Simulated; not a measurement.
**C (Diamond): band edges against volume**

How do the gap and the masses of C (Diamond) follow its volume? The cell was relaxed beforehand at this level; its volume lies 0.5 % under that of the starting entry.

Method: DFT r2SCAN, scalar-relativistic, plane waves, PAW; PAW set soft_1.

Report form: the programs' logs are mostly left out.

### Step 1. The starting structure

Symmetry: Fd-3m, No. 227, cubic system. Conventional cell: a = 3.560 Å, b = 3.560 Å, c = 3.560 Å, α = 90.00°, β = 90.00°, γ = 90.00°. Nearest to C lie 4 C at 1.54 Å.

### Step 2. Tight relaxation

The runs that follow take small differences, which need a base closer to rest than an ordinary relaxation gives.

File input.yaml:

```yaml
crystal:
  lattice:
    - [0.0, 1.7801444823, 1.7801444823]
    - [1.7801444823, 0.0, 1.7801444823]
    - [1.7801444823, 1.7801444823, 0.0]
  atoms:
    - { symbol: C, position: [0.5, 0.5, 0.5] }
    - { symbol: C, position: [0.75, 0.75, 0.75] }
kpoints:
  mp_grid: { grid: [8, 8, 8] }
hamiltonian:
  xc: r2scan
  pseudopotentials: { kind: paw, paw: { folder: soft_1 } }
scf:
  occupations: { method: fixed }
output:
  forces: true
  stress: true
  eigenvalues: true
relax:
  adjacent_minimum: "off"
  f_tol: 0.001
  max_steps: 60
  cell: { stress_tol: 0.01 }
```

The run is started by

```
> dft run input.yaml --threads 4 --pin off --max-ram 9216MiB --backend cpu --events-out ev --progress --plain --runs-dir out
```

Run time: 0.56 s. Hardware: 4 threads of Arm Neoverse V2, shared host; peak memory 0.28 GiB; 1.5 s of CPU time.

Little changed from the start: no atom moved by 0.005 Å and no cell edge by 0.1 %.

A gap read on the k-mesh alone can miss the band edges.

This step gave:

```yaml
free_energy: -503.1061 eV
pressure: 0.003071 GPa
energy_per_atom: -251.5531 eV
volume_per_atom: 5.641 Å³/atom
vbm_k: 0, 0, 0
cbm_k: 0, 0.375, 0.375
gap_on_the_ground_state_mesh: 4.365 eV
direct_gap_on_the_ground_state_mesh: 5.893 eV
```

### Step 3. Cell, V/V0 = 1

A self-consistent run at this geometry gives its density, potential and energy.

The unstrained member of the series.

input.yaml, the sections that differ from step 2:

```yaml
scf:
  occupations: { method: gaussian, width: 0.02 }
# crystal, kpoints, hamiltonian, output: as in step 2
# relax: removed
```

Elapsed: 0.34 s, on 4 threads; peak memory 0.26 GiB.

The pressure is 0.00 GPa.

The run ends at a pressure of 0.00 GPa.

### Step 4. Band edges, V/V0 = 1

Central differences along 13 directions give the curvature at each extremum. Two step lengths are used, which the caption names.

input.yaml, the sections that differ from step 3:

```yaml
scf:
  occupations: { method: gaussian, width: 0.01 }
  n_extra_bands: 8
output:
  eigenvalues: true
  eigenstates:
    kpoints:
      - [0.0, 0.361855119, 0.361855119]
      - [0.0, 0.364121669, 0.364121669]
      - [0.00226655, 0.361855119, 0.364121669]
      - [0.00226655, 0.364121669, 0.361855119]
      - [0.001602693, 0.363457812, 0.365060505]
      - [-0.001602693, 0.363457812, 0.361855119]
      - [0.001602693, 0.365060505, 0.363457812]
      - [-0.001602693, 0.361855119, 0.363457812]
      [... 98 more points cut here ...]
checkpoint:
  read: start.run
  write: ck
  compress: false
  write_wavefunctions: false
  write_every: 100000
# crystal, kpoints, hamiltonian: as in step 3
```

Wall time 0.48 s (4 threads); peak memory 0.25 GiB.

Principal masses from central differences at 0.008 and 0.03 1/Å; none where several bands meet, where no mass tensor could be fitted or where the gap at the point is too small for a parabola. Band extrema:

```tsv
band	point	k1	k2	k3	valleys in the zone	degeneracy	E - E_VBM (eV)	direct gap there (eV)	m1 (m_e)	m2 (m_e)	m3 (m_e)	DOS mass of one valley (m_e)	conductivity mass (m_e)	non-parabolicity (1/eV)
conduction	Γ-X 0.72	0	0.3619	0.3619	6	1	4.36	10.32	0.275	0.275	1.56	0.491	0.379	-
valence	Γ	0	0	0	1	3	0	5.893	-	-	-	-	-	-
```

The gap is 4.360 eV.

### Step 5. Cell, V/V0 = 0.98

The volume is imposed; shape and ions relax where symmetry leaves them free.

The cell differs from the one that the last finished run ended in (a 2.518 → 2.501 Å, b 2.518 → 2.501 Å, c 2.518 → 2.501 Å).

input.yaml, the sections that differ from step 4:

```yaml
crystal:
  lattice:
    - [0.0, 1.7681968439, 1.7681968439]
    - [1.7681968439, 0.0, 1.7681968439]
    - [1.7681968439, 1.7681968439, 0.0]
  atoms:
    - { symbol: C, position: [0.5, 0.5, 0.5] }
    - { symbol: C, position: [0.75, 0.75, 0.75] }
scf:
  occupations: { method: gaussian, width: 0.02 }
output:
  forces: true
  stress: true
  eigenvalues: true
# kpoints, hamiltonian: as in step 4
# checkpoint: removed
```

The job ended after 0.34 s (4 threads; peak memory 0.26 GiB; 0.82 s of CPU time).

The pressure is 9.43 GPa.

The run ends at a pressure of 9.43 GPa.

### Step 6. Band edges, V/V0 = 0.98

input.yaml, the sections that differ from step 5:

```yaml
scf:
  occupations: { method: gaussian, width: 0.01 }
  n_extra_bands: 8
output:
  eigenvalues: true
  eigenstates:
    kpoints:
      - [0.0, 0.362371176, 0.362371176]
      - [0.0, 0.364622514, 0.364622514]
      - [0.002251338, 0.362371176, 0.364622514]
      - [0.002251338, 0.364622514, 0.362371176]
      - [0.001591936, 0.363963113, 0.365555049]
      - [-0.001591936, 0.363963113, 0.362371176]
      - [0.001591936, 0.365555049, 0.363963113]
      - [-0.001591936, 0.362371176, 0.363963113]
      [... 98 more points cut here ...]
checkpoint:
  read: start.run
  write: ck
  compress: false
  write_wavefunctions: false
  write_every: 100000
# crystal, kpoints, hamiltonian: as in step 5
```

The job ended after 0.47 s (4 threads; peak memory 0.25 GiB; 1.3 s of CPU time).

Principal masses from central differences at 0.008 and 0.03 1/Å; none where several bands meet, where no mass tensor could be fitted or where the gap at the point is too small for a parabola. Band extrema:

```tsv
band	point	k1	k2	k3	valleys in the zone	degeneracy	E - E_VBM (eV)	direct gap there (eV)	m1 (m_e)	m2 (m_e)	m3 (m_e)	DOS mass of one valley (m_e)	conductivity mass (m_e)	non-parabolicity (1/eV)
conduction	Γ-X 0.72	0	0.3624	0.3624	6	1	4.408	10.49	0.275	0.275	1.57	0.491	0.379	-
valence	Γ	0	0	0	1	3	0	5.951	-	-	-	-	-	-
```

The gap is 4.408 eV, +48 meV against the first member of the series.

### Step 7. Cell, V/V0 = 1.02

The cell differs from the one that the last finished run ended in (a 2.501 → 2.534 Å, b 2.501 → 2.534 Å, c 2.501 → 2.534 Å).

input.yaml, the sections that differ from step 6:

```yaml
crystal:
  lattice:
    - [0.0, 1.7919338622, 1.7919338622]
    - [1.7919338622, 0.0, 1.7919338622]
    - [1.7919338622, 1.7919338622, 0.0]
  atoms:
    - { symbol: C, position: [0.5, 0.5, 0.5] }
    - { symbol: C, position: [0.75, 0.75, 0.75] }
scf:
  occupations: { method: gaussian, width: 0.02 }
output:
  forces: true
  stress: true
  eigenvalues: true
# kpoints, hamiltonian: as in step 6
# checkpoint: removed
```

The job ended after 0.34 s (4 threads; peak memory 0.26 GiB).

The pressure is -8.59 GPa.

The run ends at a pressure of -8.59 GPa.

### Step 8. Band edges, V/V0 = 1.02

input.yaml, the sections that differ from step 7:

```yaml
scf:
  occupations: { method: gaussian, width: 0.01 }
  n_extra_bands: 8
output:
  eigenvalues: true
  eigenstates:
    kpoints:
      - [0.0, 0.361169864, 0.361169864]
      - [0.0, 0.363451425, 0.363451425]
      - [0.002281561, 0.361169864, 0.363451425]
      - [0.002281561, 0.363451425, 0.361169864]
      - [0.001613307, 0.362783171, 0.364396479]
      - [-0.001613307, 0.362783171, 0.361169864]
      - [0.001613307, 0.364396479, 0.362783171]
      - [-0.001613307, 0.361169864, 0.362783171]
      [... 98 more points cut here ...]
checkpoint:
  read: start.run
  write: ck
  compress: false
  write_wavefunctions: false
  write_every: 100000
# crystal, kpoints, hamiltonian: as in step 7
```

Elapsed: 0.48 s, on 4 threads; peak memory 0.24 GiB; 1.4 s of CPU time.

Principal masses from central differences at 0.008 and 0.03 1/Å; none where several bands meet, where no mass tensor could be fitted or where the gap at the point is too small for a parabola. Band extrema:

```tsv
band	point	k1	k2	k3	valleys in the zone	degeneracy	E - E_VBM (eV)	direct gap there (eV)	m1 (m_e)	m2 (m_e)	m3 (m_e)	DOS mass of one valley (m_e)	conductivity mass (m_e)	non-parabolicity (1/eV)
conduction	Γ-X 0.72	0	0.3612	0.3612	6	1	4.314	10.16	0.276	0.276	1.55	0.49	0.38	-
valence	Γ	0	0	0	1	3	0	5.837	-	-	-	-	-	-
```

The gap is 4.314 eV, -46 meV against the first member of the series.

### Step 9. Cell, V/V0 = 0.96

The cell differs from the one that the last finished run ended in (a 2.534 → 2.483 Å, b 2.534 → 2.483 Å, c 2.534 → 2.483 Å).

input.yaml, the sections that differ from step 8:

```yaml
crystal:
  lattice:
    - [0.0, 1.7560855265, 1.7560855265]
    - [1.7560855265, 0.0, 1.7560855265]
    - [1.7560855265, 1.7560855265, 0.0]
  atoms:
    - { symbol: C, position: [0.5, 0.5, 0.5] }
    - { symbol: C, position: [0.75, 0.75, 0.75] }
scf:
  occupations: { method: gaussian, width: 0.02 }
output:
  forces: true
  stress: true
  eigenvalues: true
# kpoints, hamiltonian: as in step 8
# checkpoint: removed
```

Run time: 0.33 s. Hardware: 4 threads; peak memory 0.26 GiB.

The pressure is 19.79 GPa.

The run ends at a pressure of 19.79 GPa.

### Step 10. Band edges, V/V0 = 0.96

input.yaml, the sections that differ from step 9:

```yaml
scf:
  occupations: { method: gaussian, width: 0.01 }
  n_extra_bands: 8
output:
  eigenvalues: true
  eigenstates:
    kpoints:
      - [0.0, 0.363042208, 0.363042208]
      - [0.0, 0.365278125, 0.365278125]
      - [0.002235918, 0.363042208, 0.365278125]
      - [0.002235918, 0.365278125, 0.363042208]
      - [0.001581032, 0.36462324, 0.366204273]
      - [-0.001581032, 0.36462324, 0.363042208]
      - [0.001581032, 0.366204273, 0.36462324]
      - [-0.001581032, 0.363042208, 0.36462324]
      [... 98 more points cut here ...]
checkpoint:
  read: start.run
  write: ck
  compress: false
  write_wavefunctions: false
  write_every: 100000
# crystal, kpoints, hamiltonian: as in step 9
```

The job ended after 0.46 s (4 threads; peak memory 0.25 GiB).

Principal masses from central differences at 0.008 and 0.03 1/Å; none where several bands meet, where no mass tensor could be fitted or where the gap at the point is too small for a parabola. Band extrema:

```tsv
band	point	k1	k2	k3	valleys in the zone	degeneracy	E - E_VBM (eV)	direct gap there (eV)	m1 (m_e)	m2 (m_e)	m3 (m_e)	DOS mass of one valley (m_e)	conductivity mass (m_e)	non-parabolicity (1/eV)
conduction	Γ-X 0.73	0	0.363	0.363	6	1	4.457	10.67	0.275	0.275	1.59	0.493	0.379	-
valence	Γ	0	0	0	1	3	0	6.009	-	-	-	-	-	-
```

The gap is 4.457 eV, +97 meV against the first member of the series.

### Step 11. Cell, V/V0 = 1.04

The cell differs from the one that the last finished run ended in (a 2.483 → 2.551 Å, b 2.483 → 2.551 Å, c 2.483 → 2.551 Å).

input.yaml, the sections that differ from step 10:

```yaml
crystal:
  lattice:
    - [0.0, 1.8035701224, 1.8035701224]
    - [1.8035701224, 0.0, 1.8035701224]
    - [1.8035701224, 1.8035701224, 0.0]
  atoms:
    - { symbol: C, position: [0.5, 0.5, 0.5] }
    - { symbol: C, position: [0.75, 0.75, 0.75] }
scf:
  occupations: { method: gaussian, width: 0.02 }
output:
  forces: true
  stress: true
  eigenvalues: true
# kpoints, hamiltonian: as in step 10
# checkpoint: removed
```

Elapsed: 0.33 s, on 4 threads; peak memory 0.27 GiB; 0.82 s of CPU time.

The pressure is -16.41 GPa.

The run ends at a pressure of -16.41 GPa.

### Step 12. Band edges, V/V0 = 1.04

input.yaml, the sections that differ from step 11:

```yaml
scf:
  occupations: { method: gaussian, width: 0.01 }
  n_extra_bands: 8
output:
  eigenvalues: true
  eigenstates:
    kpoints:
      - [0.0, 0.360651465, 0.360651465]
      - [0.0, 0.362947841, 0.362947841]
      - [0.002296377, 0.360651465, 0.362947841]
      - [0.002296377, 0.362947841, 0.360651465]
      - [0.001623784, 0.362275248, 0.363899032]
      - [-0.001623784, 0.362275248, 0.360651465]
      - [0.001623784, 0.363899032, 0.362275248]
      - [-0.001623784, 0.360651465, 0.362275248]
      [... 98 more points cut here ...]
checkpoint:
  read: start.run
  write: ck
  compress: false
  write_wavefunctions: false
  write_every: 100000
# crystal, kpoints, hamiltonian: as in step 11
```

It took 0.47 s on 4 threads; peak memory 0.25 GiB.

Principal masses from central differences at 0.008 and 0.03 1/Å; none where several bands meet, where no mass tensor could be fitted or where the gap at the point is too small for a parabola. Band extrema:

```tsv
band	point	k1	k2	k3	valleys in the zone	degeneracy	E - E_VBM (eV)	direct gap there (eV)	m1 (m_e)	m2 (m_e)	m3 (m_e)	DOS mass of one valley (m_e)	conductivity mass (m_e)	non-parabolicity (1/eV)
conduction	Γ-X 0.72	0	0.3607	0.3607	6	1	4.268	9.999	0.276	0.276	1.54	0.489	0.38	-
valence	Γ	0	0	0	1	3	0	5.782	-	-	-	-	-	-
```

The gap is 4.268 eV, -92 meV against the first member of the series.

### Step 13. Cell, V/V0 = 0.94

The cell differs from the one that the last finished run ended in (a 2.551 → 2.466 Å, b 2.551 → 2.466 Å, c 2.551 → 2.466 Å).

input.yaml, the sections that differ from step 12:

```yaml
crystal:
  lattice:
    - [0.0, 1.7438048064, 1.7438048064]
    - [1.7438048064, 0.0, 1.7438048064]
    - [1.7438048064, 1.7438048064, 0.0]
  atoms:
    - { symbol: C, position: [0.5, 0.5, 0.5] }
    - { symbol: C, position: [0.75, 0.75, 0.75] }
scf:
  occupations: { method: gaussian, width: 0.02 }
output:
  forces: true
  stress: true
  eigenvalues: true
# kpoints, hamiltonian: as in step 12
# checkpoint: removed
```

Wall time 0.31 s (4 threads); peak memory 0.26 GiB.

The pressure is 31.16 GPa.

The run ends at a pressure of 31.16 GPa.

### Step 14. Band edges, V/V0 = 0.94

input.yaml, the sections that differ from step 13:

```yaml
scf:
  occupations: { method: gaussian, width: 0.01 }
  n_extra_bands: 8
output:
  eigenvalues: true
  eigenstates:
    kpoints:
      - [0.0, 0.363753862, 0.363753862]
      - [0.0, 0.365974143, 0.365974143]
      - [0.002220281, 0.363753862, 0.365974143]
      - [0.002220281, 0.365974143, 0.363753862]
      - [0.001569976, 0.365323838, 0.366893814]
      - [-0.001569976, 0.365323838, 0.363753862]
      - [0.001569976, 0.366893814, 0.365323838]
      - [-0.001569976, 0.363753862, 0.365323838]
      [... 98 more points cut here ...]
checkpoint:
  read: start.run
  write: ck
  compress: false
  write_wavefunctions: false
  write_every: 100000
# crystal, kpoints, hamiltonian: as in step 13
```

It took 0.45 s on 4 threads; peak memory 0.24 GiB; 1.3 s of CPU time.

Principal masses from central differences at 0.008 and 0.03 1/Å; none where several bands meet, where no mass tensor could be fitted or where the gap at the point is too small for a parabola. Band extrema:

```tsv
band	point	k1	k2	k3	valleys in the zone	degeneracy	E - E_VBM (eV)	direct gap there (eV)	m1 (m_e)	m2 (m_e)	m3 (m_e)	DOS mass of one valley (m_e)	conductivity mass (m_e)	non-parabolicity (1/eV)
conduction	Γ-X 0.73	0	0.3638	0.3638	6	1	4.508	10.85	0.275	0.275	1.6	0.495	0.379	-
valence	Γ	0	0	0	1	3	0	6.069	-	-	-	-	-	-
```

The gap is 4.508 eV, +148 meV against the first member of the series.

### Step 15. Cell, V/V0 = 1.06

The cell differs from the one that the last finished run ended in (a 2.466 → 2.567 Å, b 2.466 → 2.567 Å, c 2.466 → 2.567 Å).

input.yaml, the sections that differ from step 14:

```yaml
crystal:
  lattice:
    - [0.0, 1.8150581399, 1.8150581399]
    - [1.8150581399, 0.0, 1.8150581399]
    - [1.8150581399, 1.8150581399, 0.0]
  atoms:
    - { symbol: C, position: [0.5, 0.5, 0.5] }
    - { symbol: C, position: [0.75, 0.75, 0.75] }
scf:
  occupations: { method: gaussian, width: 0.02 }
output:
  forces: true
  stress: true
  eigenvalues: true
# kpoints, hamiltonian: as in step 14
# checkpoint: removed
```

Wall time 0.32 s (4 threads); peak memory 0.27 GiB; 0.81 s of CPU time.

The pressure is -23.54 GPa.

The run ends at a pressure of -23.54 GPa.

### Step 16. Band edges, V/V0 = 1.06

input.yaml, the sections that differ from step 15:

```yaml
scf:
  occupations: { method: gaussian, width: 0.01 }
  n_extra_bands: 8
output:
  eigenvalues: true
  eigenstates:
    kpoints:
      - [0.0, 0.360176024, 0.360176024]
      - [0.0, 0.362487028, 0.362487028]
      - [0.002311004, 0.360176024, 0.362487028]
      - [0.002311004, 0.362487028, 0.360176024]
      - [0.001634126, 0.361810151, 0.363444277]
      - [-0.001634126, 0.361810151, 0.360176024]
      - [0.001634126, 0.363444277, 0.361810151]
      - [-0.001634126, 0.360176024, 0.361810151]
      [... 98 more points cut here ...]
checkpoint:
  read: start.run
  write: ck
  compress: false
  write_wavefunctions: false
  write_every: 100000
# crystal, kpoints, hamiltonian: as in step 15
```

Wall time 0.47 s (4 threads); peak memory 0.25 GiB.

Principal masses from central differences at 0.008 and 0.03 1/Å; none where several bands meet, where no mass tensor could be fitted or where the gap at the point is too small for a parabola. Band extrema:

```tsv
band	point	k1	k2	k3	valleys in the zone	degeneracy	E - E_VBM (eV)	direct gap there (eV)	m1 (m_e)	m2 (m_e)	m3 (m_e)	DOS mass of one valley (m_e)	conductivity mass (m_e)	non-parabolicity (1/eV)
conduction	Γ-X 0.72	0	0.3602	0.3602	6	1	4.224	9.846	0.276	0.276	1.53	0.489	0.38	-
valence	Γ	0	0	0	1	3	0	5.728	-	-	-	-	-	-
```

The gap is 4.224 eV, -136 meV against the first member of the series.

### Step 17. Cell, V/V0 = 0.91

The cell differs from the one that the last finished run ended in (a 2.567 → 2.440 Å, b 2.567 → 2.440 Å, c 2.567 → 2.440 Å).

input.yaml, the sections that differ from step 16:

```yaml
crystal:
  lattice:
    - [0.0, 1.7250527637, 1.7250527637]
    - [1.7250527637, 0.0, 1.7250527637]
    - [1.7250527637, 1.7250527637, 0.0]
  atoms:
    - { symbol: C, position: [0.5, 0.5, 0.5] }
    - { symbol: C, position: [0.75, 0.75, 0.75] }
scf:
  occupations: { method: gaussian, width: 0.02 }
output:
  forces: true
  stress: true
  eigenvalues: true
# kpoints, hamiltonian: as in step 16
# checkpoint: removed
```

Wall time 0.31 s (4 threads); peak memory 0.26 GiB; 0.76 s of CPU time.

The pressure is 50.37 GPa.

The run ends at a pressure of 50.37 GPa.

(Continued in part 2 of 2.)

[Launcher and loader lines and one remark on files are left out of these logs.]

[Logs are printed without paths, hosts, clocks, repeated set-up lines and the standing remarks that a program may print on its own settings, such as how far it seeks lower states.]

[Hosts, paths, dates, database ids (printed as entryN), source tags and the programs' standing remarks are cut or masked in the printed files.]
